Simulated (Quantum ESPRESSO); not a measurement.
# SnS2 (Berndtite-2T): functionals and potentials for phonons, part 5 of 6

How much do the vibrations of SnS2 (Berndtite-2T) move from one level of theory to another?

Quantum ESPRESSO 7.5; DFT LDA, scalar-relativistic, plane waves, PseudoDojo norm-conserving pseudopotentials.

So far. Step 13 (Modes with the sum rule, PBEsol, PseudoDojo NC): With PBEsol and PseudoDojo NC the highest optical mode lies at 338 cm⁻¹, +0.8 % from the first level, in a cell 7.6 % larger. Step 18 (Linear response at Γ, PBE, PseudoDojo NC): The acoustic modes at Γ come out as far as 2.0 cm⁻¹ from zero, where they should vanish, a small numerical error; the Born charges miss their sum rule by 0.015 e, which is good.

The database entry behind the starting cell differs from later determinations by our own check (c about 0.5 % short), so it need not match the best structure at ambient conditions.

## (19) Zone-centre analysis, PBE, PseudoDojo NC

Level of this step: DFT PBE, scalar-relativistic, plane waves, PseudoDojo norm-conserving pseudopotentials (Quantum ESPRESSO).

dynmat.in

```
&INPUT
  fildyn = 'g.dyn'
  asr    = 'crystal'
  fileig = 'dynmat.eig'
  lperm  = .true.
/
```

Launch:

```
$ dynmat.x -in dynmat.in > dynmat.out
```

What it wrote:

```text
[banners, grids, parts of the stress and lines that vanish by symmetry left out]
[banner, memory and clock lines left out]
Program DYNMAT v.7.5

     Reading Dynamical Matrix from file g.dyn
     ...Force constants read
     ...epsilon and Z* read
     Acoustic Sum Rule: || Z*(ASR) - Z*(orig)|| =    1.205725E-02
     Acoustic Sum Rule: ||dyn(ASR) - dyn(orig)||=    4.746444E-05
     A direction for q was not specified:TO-LO splitting will be absent

     Polarizability (A^3 units)
     multiply by 0.359886 for Clausius-Mossotti correction
        41.531489   -0.000000    0.000000
        -0.000000   41.531489    0.000000
[...]
IR activities are in (D/A)^2/amu units

# mode   [cm-1]    [THz]      IR
    1     -0.00   -0.0000    0.0000
    2     -0.00   -0.0000    0.0000
[...]
8    294.87    8.8400    0.0000
    9    332.49    9.9679    0.8876

Electronic dielectric permittivity tensor (relative, adimensional)
[...]
... with zone-center polar mode contributions
[...]
-0.000000   17.296522    0.000000
        -0.000000    0.000000    4.026178

[end of the log left out, with the tail of the file of modes that dynmat.x writes under the same name]
```

Run time: 0.47 s. Hardware: 1 thread of Arm Neoverse V2, shared host.

Numbers from this step:

| Property | Result |
| --- | --- |
| mean static dielectric constant | 12.87 |

Unit eigenvectors of the mass-weighted matrix after the sum rule; no LO-TO term. Modes at Γ, with each element's share of the kinetic energy:

| mode | frequency (cm⁻¹) | symmetry | Sn % | S % |
| --- | --- | --- | --- | --- |
| 1 | 0.0 | acoustic | 65 | 35 |
| 2 | 0.0 | acoustic | 65 | 35 |
| 3 | 0.0 | acoustic | 65 | 35 |
| 4 | 189.1 | Eg | 0 | 100 |
| 5 | 189.1 | Eg | 0 | 100 |
| 6 | 193.7 | Eu | 35 | 65 |
| 7 | 193.7 | Eu | 35 | 65 |
| 8 | 294.9 | A1g | 0 | 100 |
| 9 | 332.5 | A2u | 35 | 65 |

With PBE and PseudoDojo NC the highest optical mode lies at 332 cm⁻¹, -1.0 % from the first level, in a cell 21.5 % larger.

## (20) Check by a frozen phonon, PBE, PseudoDojo NC

The atoms are moved along one mode, by 0.015 Å at most in any Cartesian component, and the restoring forces give its frequency without the response code: a check of the response kernel of this functional.

frozen.in

```
&CONTROL
  calculation = 'scf'
  prefix      = 'x'
  outdir      = './tmp'
  pseudo_dir  = './pseudo'
  tprnfor     = .true.
/
&SYSTEM
  ibrav       = 4
  celldm(1)   = 7.00647545
  celldm(3)   = 1.7917097
  nat         = 3
  ntyp        = 2
  ecutwfc     = 72.0
  occupations = 'fixed'
  nbnd        = 15
/
&ELECTRONS
  conv_thr         = 1.0d-11
  mixing_beta      = 0.7
  electron_maxstep = 100
/
ATOMIC_SPECIES
 Sn    118.7100  Sn.upf
 S      32.0600  S.upf
ATOMIC_POSITIONS crystal
 Sn     0.000000000   0.000000000   0.001219571
 S      0.333333333   0.666666667   0.220359982
 S      0.666666667   0.333333333   0.775124029
K_POINTS automatic
 9 9 4 0 0 0
```

Launch:

```
$ OMP_NUM_THREADS=1 mpirun -n 4 pw.x -nk 4 -in frozen.in > frozen.out
```

What it wrote:

```text
[banners, grids, parts of the stress and lines that vanish by symmetry left out]
[banner, memory and clock lines left out]
Program PWSCF v.7.5

[...]
kinetic-energy cutoff     =      72.0000  Ry
     charge density cutoff     =     288.0000  Ry
     scf convergence threshold =      1.0E-11
[...]
Exchange-correlation= PBE
                           (   1   4   3   4   0   0   0)
[...]
6 Sym. Ops. (no inversion) found
[...]
number of k points=    43
[...]
End of self-consistent calculation
[...]
highest occupied, lowest unoccupied level (ev):     4.6029    6.1695
!    total energy              =    -201.71109140 Ry
[...]
convergence has been achieved in  12 iterations
[...]
atom    1 type  1   force =     0.00000000   -0.00000000   -0.01520583
     atom    2 type  2   force =     0.00000000   -0.00000000    0.00768126
     atom    3 type  2   force =     0.00000000    0.00000000    0.00752456
     Total force =     0.018624     Total SCF correction =     0.000008

     XML data file, charge density, pseudopotentials, collected wavefunctions
```

The job ended after 16 s (4 MPI ranks; 66 s of CPU time).

Numbers from this step:

| Item | Value |
| --- | --- |
| gap on the k-mesh | 1.567 eV |
| frequency from the forces | 332.5 cm⁻¹ |
| frequency from linear response | 332.5 cm⁻¹ |

The forces give 332.5 cm⁻¹ against 332.5 cm⁻¹ from linear response after the sum rule.

## (21) A frozen mode, PBE, PseudoDojo NC

The atoms are moved along one mode, by 0.015 Å at most in any Cartesian component, and the restoring forces give its frequency without the response code: a check of the response kernel of this functional.

Changes to frozen.in since step 20:

```diff
@@ -26,5 +26,5 @@
 ATOMIC_POSITIONS crystal
- Sn     0.000000000   0.000000000   0.001219571
- S      0.333333333   0.666666667   0.220359982
- S      0.666666667   0.333333333   0.775124029
+ Sn     0.000000000   0.000000000   0.000000000
+ S      0.335027263   0.671338205   0.222617976
+ S      0.664972737   0.328661795   0.777382024
 K_POINTS automatic
```

What it wrote:

```text
[banners, grids, parts of the stress and lines that vanish by symmetry left out]
[banner, memory and clock lines left out]
Program PWSCF v.7.5

[...]
kinetic-energy cutoff     =      72.0000  Ry
     charge density cutoff     =     288.0000  Ry
     scf convergence threshold =      1.0E-11
[...]
Exchange-correlation= PBE
                           (   1   4   3   4   0   0   0)
[...]
2 Sym. Ops., with inversion, found
[...]
number of k points=   163
[...]
c_bands:  1 eigenvalues not converged
[...]
End of self-consistent calculation
[...]
highest occupied, lowest unoccupied level (ev):     4.5983    6.1452
!    total energy              =    -201.71135197 Ry
[...]
convergence has been achieved in  11 iterations
[...]
atom    1 type  1   force =     0.00000000    0.00000000    0.00000000
     atom    2 type  2   force =     0.00039277   -0.00245194    0.00006507
     atom    3 type  2   force =    -0.00039277    0.00245194   -0.00006507
     Total force =     0.003513     Total SCF correction =     0.000007

     XML data file, charge density, pseudopotentials, collected wavefunctions
```

The job ended after 53 s (4 MPI ranks; 3.5 min of CPU time).

Numbers from this step:

```yaml
gap_on_the_k_mesh: 1.547 eV
frequency_from_the_forces: 188.8 cm⁻¹
frequency_from_linear_response: 189.1 cm⁻¹
```

The forces give 188.8 cm⁻¹ against 189.1 cm⁻¹ from linear response after the sum rule.

## (22) Relaxation, LDA, JTH PAW

The potential files change with the level, under the same file names as before.

This step: DFT LDA, scalar-relativistic, plane waves, JTH PAW pseudopotentials (Quantum ESPRESSO 7.5).

relax.in

```
&CONTROL
  calculation   = 'vc-relax'
  prefix        = 'x'
  outdir        = './tmp'
  pseudo_dir    = './pseudo'
  tprnfor       = .true.
  tstress       = .true.
  forc_conv_thr = 2.0d-05
  etot_conv_thr = 1.0d-07
  nstep         = 40
/
&SYSTEM
  ibrav       = 4
  celldm(1)   = 6.86868179
  celldm(3)   = 1.5649356
  nat         = 3
  ntyp        = 2
  ecutwfc     = 48
  ecutrho     = 240.0
  occupations = 'fixed'
  nbnd        = 15
/
&ELECTRONS
  conv_thr         = 1.0d-11
  mixing_beta      = 0.7
  electron_maxstep = 100
/
&IONS
/
&CELL
  press_conv_thr = 0.2
/
ATOMIC_SPECIES
 Sn    118.7100  Sn.upf
 S      32.0600  S.upf
ATOMIC_POSITIONS crystal
 Sn     0.000000000   0.000000000   0.000000000
 S      0.333333333   0.666666667   0.258067835
 S      0.666666667   0.333333333   0.741932165
K_POINTS automatic
 9 9 4 0 0 0
```

Launch:

```
$ OMP_NUM_THREADS=1 mpirun -n 4 pw.x -nk 4 -in relax.in > relax.out
```

What it wrote:

```text
[banners, grids, parts of the stress and lines that vanish by symmetry left out]
[banner, memory and clock lines left out]
Program PWSCF v.7.5

[...]
kinetic-energy cutoff     =      48.0000  Ry
     charge density cutoff     =     240.0000  Ry
     scf convergence threshold =      1.0E-11
[...]
energy convergence thresh.=      1.0E-07
     force convergence thresh. =      2.0E-05
     press convergence thresh. =      2.0E-01
     Exchange-correlation= SLA PW NOGX NOGC
                           (   1   4   0   0   0   0   0)
[...]
12 Sym. Ops., with inversion, found
[...]
number of k points=    43
[...]
End of self-consistent calculation
[...]
highest occupied, lowest unoccupied level (ev):     6.9221    8.0115
!    total energy              =    -559.07199923 Ry
[...]
convergence has been achieved in  11 iterations
[...]
scf convergence threshold =      1.0E-13
[...]
press convergence thresh. =      2.0E-01
     Exchange-correlation= SLA PW NOGX NOGC
                           (   1   4   0   0   0   0   0)
[...]
12 Sym. Ops., with inversion, found
[...]
number of k points=    43
[...]
c_bands:  1 eigenvalues not converged
[...]
End of self-consistent calculation
[...]
highest occupied, lowest unoccupied level (ev):     6.9932    8.0763
!    total energy              =    -559.07199548 Ry
[...]
convergence has been achieved in  15 iterations
[...]
atom    1 type  1   force =    -0.00000000    0.00000000   -0.00000000
     atom    2 type  2   force =    -0.00000000   -0.00000000   -0.00000110
     atom    3 type  2   force =     0.00000000    0.00000000    0.00000110
     Total force =     0.000002     Total SCF correction =     0.000001
[...]
total   stress  (Ry/bohr**3)                   (kbar)     P=        0.05
[...]
XML data file, charge density, pseudopotentials, collected wavefunctions
```

The job ended after 79 s (4 MPI ranks; 5.3 min of CPU time).

Step by step:

| step | energy less that of the first step (eV) | largest force (eV/Å) | pressure (GPa) | volume (Å³) |
| --- | --- | --- | --- | --- |
| 1 | 0.0000 | 0.0220 | -0.25 | 65.08 |
| 2 | -0.0001 | 0.0051 | -0.12 | 65.00 |
| 3 | -0.0001 | 0.0078 | -0.01 | 64.92 |
| 4 | -0.0001 | 0.0072 | -0.01 | 64.91 |
| 5 | -0.0001 | 0.0063 | 0.00 | 64.91 |
| 6 | -0.0001 | 0.0049 | 0.00 | 64.90 |
| 7 | -0.0002 | 0.0030 | 0.00 | 64.88 |
| 8 | -0.0002 | 0.0004 | 0.00 | 64.86 |
| 9 | -0.0002 | 0.0012 | 0.00 | 64.85 |
| 10 | -0.0002 | 0.0023 | 0.00 | 64.83 |
| 11 | -0.0002 | 0.0028 | 0.00 | 64.81 |
| 12 | -0.0002 | 0.0018 | 0.00 | 64.79 |
| 13 | -0.0002 | 0.0006 | 0.00 | 64.80 |
| 14 | -0.0002 | 0.0000 | 0.00 | 64.80 |
| 15 | 0.0001 | 0.0000 | 0.01 | 64.80 |

| conventional cell, symmetrised | before | after | change |
| --- | --- | --- | --- |
| a (Å) | 3.635 | 3.632 | -0.1 % |
| b (Å) | 3.635 | 3.632 | -0.1 % |
| c (Å) | 5.688 | 5.674 | -0.3 % |
| volume (Å³/atom) | 21.69 | 21.60 | -0.4 % |

Final coordinates:

```
Sn S
1.0
     3.63152    0.00000    0.00000
    -1.81576    3.14499    0.00000
     0.00000    0.00000    5.67379
Sn S
1 2
Direct
  0.00000 0.00000 0.00000
  0.33333 0.66667 0.25850
  0.66667 0.33333 0.74150
```

This step gave:

| Quantity | Value |
| --- | --- |
| volume per atom | 21.60 Å³ |
| pressure | 0.004667 GPa |
| gap on the k-mesh | 1.083 eV |

The volume changes by -0.4 % from the cell with which this run began.

## (23) Self-consistent run for the response, LDA, JTH PAW

scf.in

```
&CONTROL
  calculation = 'scf'
  prefix      = 'x'
  outdir      = './tmp'
  pseudo_dir  = './pseudo'
  tprnfor     = .true.
  tstress     = .true.
/
&SYSTEM
  ibrav       = 4
  celldm(1)   = 6.86257544
  celldm(3)   = 1.56237339
  nat         = 3
  ntyp        = 2
  ecutwfc     = 40.0
  ecutrho     = 200.0
  occupations = 'fixed'
  nbnd        = 15
/
&ELECTRONS
  conv_thr         = 1.0d-12
  mixing_beta      = 0.7
  electron_maxstep = 100
/
ATOMIC_SPECIES
 Sn    118.7100  Sn.upf
 S      32.0600  S.upf
ATOMIC_POSITIONS crystal
 Sn     0.000000000   0.000000000   0.000000000
 S      0.333333333   0.666666667   0.258504005
 S      0.666666667   0.333333333   0.741495995
K_POINTS automatic
 9 9 4 0 0 0
```

Launch:

```
$ OMP_NUM_THREADS=1 mpirun -n 4 pw.x -nk 4 -in scf.in > scf.out
```

What it wrote:

```text
[banners, grids, parts of the stress and lines that vanish by symmetry left out]
[banner, memory and clock lines left out]
Program PWSCF v.7.5

[...]
kinetic-energy cutoff     =      40.0000  Ry
     charge density cutoff     =     200.0000  Ry
     scf convergence threshold =      1.0E-12
[...]
Exchange-correlation= SLA PW NOGX NOGC
                           (   1   4   0   0   0   0   0)
[...]
12 Sym. Ops., with inversion, found
[...]
number of k points=    43
[...]
End of self-consistent calculation
[...]
highest occupied, lowest unoccupied level (ev):     6.9935    8.0772
!    total energy              =    -559.07150113 Ry
[...]
convergence has been achieved in  12 iterations
[...]
atom    1 type  1   force =     0.00000000   -0.00000000    0.00000000
     atom    2 type  2   force =    -0.00000000   -0.00000000    0.00000740
     atom    3 type  2   force =    -0.00000000   -0.00000000   -0.00000740
     Total force =     0.000010     Total SCF correction =     0.000001
[...]
total   stress  (Ry/bohr**3)                   (kbar)     P=        0.01
[...]
XML data file, charge density, pseudopotentials, collected wavefunctions
```

Elapsed: 7.4 s, on 4 MPI ranks.

Read from the output:

```yaml
pressure: 0.001333 GPa
gap_on_the_k_mesh: 1.084 eV
```

## (24) Zone-centre response, LDA, JTH PAW

It starts from a fresh copy of the ground state of step 23.

ph.in

```
phonons
&INPUTPH
  prefix = 'x'
  outdir = './tmp'
  fildyn = 'g.dyn'
  tr2_ph = 1.0d-18
  epsil  = .true.
/
0.000000000000 0.000000000000 0.000000000000
```

Launch:

```
$ OMP_NUM_THREADS=1 mpirun -n 4 ph.x -nk 4 -in ph.in > ph.out
```

What it wrote:

```text
[banners, grids, parts of the stress and lines that vanish by symmetry left out]
[banner, memory and clock lines left out]
Program PHONON v.7.5

[...]
Exchange-correlation= PW
                           (   1   4   0   0   0   0   0)
[...]
kinetic-energy cut-off    =      40.0000  Ry
     charge density cut-off    =     200.0000  Ry
     convergence threshold     =      1.0E-18
[...]
Exchange-correlation= PW
                           (   1   4   0   0   0   0   0)
[...]
q = (   0.0000000   0.0000000   0.0000000 )
     13 Sym.Ops. (with q -> -q+G )
     G cutoff =  238.5858  (  20965 G-vectors)     FFT grid: ( 32, 32, 50)
     G cutoff =  190.8686  (  14977 G-vectors)  smooth grid: ( 27, 27, 45)
     number of k points=    43
[...]
Mode symmetry, D_3d (-3m)  point group:
[...]
Dielectric constant
[...]
End of electric fields calculation
          Dielectric constant in cartesian axis
[...]
atom    2  S     Mean Z*:       -2.00802
[...]
atom    3  S     Mean Z*:       -2.00802
[...]
q = (    0.000000000   0.000000000   0.000000000 )
[...]
freq (    1) =       0.029534 [THz] =       0.985163 [cm-1]
     freq (    2) =       0.039088 [THz] =       1.303828 [cm-1]
     freq (    3) =       0.039088 [THz] =       1.303828 [cm-1]
     freq (    4) =       6.156368 [THz] =     205.354334 [cm-1]
     freq (    5) =       6.156368 [THz] =     205.354334 [cm-1]
     freq (    6) =       6.387555 [THz] =     213.065911 [cm-1]
     freq (    7) =       6.387555 [THz] =     213.065911 [cm-1]
     freq (    8) =       9.221149 [THz] =     307.584418 [cm-1]
     freq (    9) =      10.072968 [THz] =     335.998043 [cm-1]
[...]
Mode symmetry, D_3d (-3m)  point group:
     freq (   1-   1) =          1.0  [cm-1]   --> A_2u L_2'       I
     freq (   2-   3) =          1.3  [cm-1]   --> E_u  L_3'       I
     freq (   4-   5) =        205.4  [cm-1]   --> E_u  L_3'       I
     freq (   6-   7) =        213.1  [cm-1]   --> E_g  L_3        R
     freq (   8-   8) =        307.6  [cm-1]   --> A_1g L_1        R
     freq (   9-   9) =        336.0  [cm-1]   --> A_2u L_2'       I
```

It took 3 min on 4 MPI ranks; 12 min of CPU time.

Read from the output:

```
miss of the charge sum rule                                       : 0.02326 e
largest acoustic frequency at the zone centre before the sum rule : 1.3 cm⁻¹
highest optical zone-centre mode (no LO-TO term)                  : 336 cm⁻¹
lowest optical zone-centre mode                                   : 205.3 cm⁻¹
mean high-frequency dielectric constant                           : 9.118
largest Born charge in size (third of the trace)                  : 4.011 e
```

Born charge (rows field, columns displacement), before the sum rule (e), principal values of the symmetric part by kind of site:

| atom | atoms with these values | low | middle | high | mean |
| --- | --- | --- | --- | --- | --- |
| Sn1 | 1 | 2.14 | 4.95 | 4.95 | 4.01 |
| S2 | 2 | -2.48 | -2.48 | -1.07 | -2.01 |

In full for S2:

```
-2.48  0.00  0.00
 0.00 -2.48  0.00
 0.00  0.00 -1.07
```

The acoustic modes at Γ come out as far as 1.3 cm⁻¹ from zero, where they should vanish, a small numerical error; the Born charges miss their sum rule by 0.023 e, which is fair.

[end of part 5 of 6]

[Host names and launcher messages were left out of these logs when they were recorded.]

[Logs are printed without paths, hosts, clocks, repeated set-up lines and the standing remarks that a program may print on its own settings, such as how far it seeks lower states.]

[Hosts, paths, dates, database ids (printed as entryN), source tags and the programs' standing remarks are cut or masked in the printed files.]
